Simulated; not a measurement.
## SrTl (Pm-3m): heat capacity C_V against temperature, fitted and tested on a withheld row

The database entry behind the starting cell is an old determination (1933), so it need not match the best structure at ambient conditions.

System: SrTl (Pm-3m), 1 Sr and 1 Tl in the cell. Cell as run: a = 4.016, b = 4.016, c = 4.016 Å, angles 90.0, 90.0, 90.0°, 2 atoms. From the study “Lattice dynamics of SrTl (Pm-3m)”.

Method: DFT PBEsol, scalar-relativistic, plane waves, PAW; PAW set soft_1. Settings shared by all rows: cutoff 420 eV, 12×12×12 k-mesh, 4×4×4 q-mesh, Methfessel-Paxton occupations, smearing width 0.2 eV, PAW set soft 1. The program's warnings: eigensolver not converged. The phonon runs are without spin polarisation, although the cell has an odd electron count. Spin-orbit coupling is left out, which can matter for the heavy elements here. A phonon run warned that its eigensolver left some bands unconverged in a pass. These are harmonic frequencies at zero temperature: anharmonic shifts, linewidths and thermal expansion are left out.

Harmonic thermodynamic functions per atom, from the density of states. Interpolated from a 4×4×4 q mesh.

The table, with one value held back:

```csv
temperature (K),heat capacity C_V (J/mol-atom/K)
0,0.00
50,17.70
100,22.64
200,?
300,24.66
400,24.78
500,24.84
600,24.87
700,24.89
800,24.90
900,24.91
1000,24.92
```

Choose a law, fit it, and give the withheld heat capacity C_V (temperature = 200 K).

**Law.** At high temperature the harmonic heat capacity approaches 3R as C_V = 3R (1 − Θ²/20T² + b/T⁴), a parabola in 1/T², with Θ the second-moment Debye temperature. Only rows above 0.85 × 3R are used. In symbols, C_V = c0 + c1 w + c2 w², w = 10⁴/T², with heat capacity C_V in J/mol-atom/K.

**Fit.** Least squares on 9 rows gives c0 = 24.9424, c1 = -2.5833 and c2 = 0.28092.

| temperature (K) | w | computed | fit | computed − fit |
| --- | --- | --- | --- | --- |
| 100 | 1 | 22.64 | 22.640 | 0.000 |
| 300 | 0.11111 | 24.66 | 24.659 | 0.001 |
| 400 | 0.0625 | 24.78 | 24.782 | -0.002 |
| 500 | 0.04 | 24.84 | 24.840 | 0.000 |
| 600 | 0.027778 | 24.87 | 24.871 | -0.001 |
| 700 | 0.020408 | 24.89 | 24.890 | 0.000 |
| 800 | 0.015625 | 24.90 | 24.902 | -0.002 |
| 900 | 0.012346 | 24.91 | 24.911 | -0.001 |
| 1000 | 0.01 | 24.92 | 24.917 | 0.003 |

The intercept, 24.94, stands against 3R = 24.94 J/(mol K). From the linear term, Θ = √(−20 × 10⁴ c1 / c0) = 144 K.

**Prediction.** At temperature = 200 K, w = 0.25, so the law predicts 24.314 J/mol-atom/K. The computed value is 24.32 J/mol-atom/K, within one unit of its last digit of the prediction. The row lies between fitted rows, so this is an interpolation. The miss is of the size of the rounding of the printed values.

The run (DFPT phonons, PBEsol, SrTl, 2 atoms, k-mesh 12×12×12, cutoff 420 eV, q-mesh 4×4×4) took 6.9 min on 4 threads of Arm Neoverse V1, shared host.

[Logs are printed without paths, hosts, clocks, repeated set-up lines and the standing remarks that a program may print on its own settings, such as how far it seeks lower states.]

[Hosts, paths, dates, database ids (printed as entryN), source tags and the programs' standing remarks are cut or masked in the printed files.]
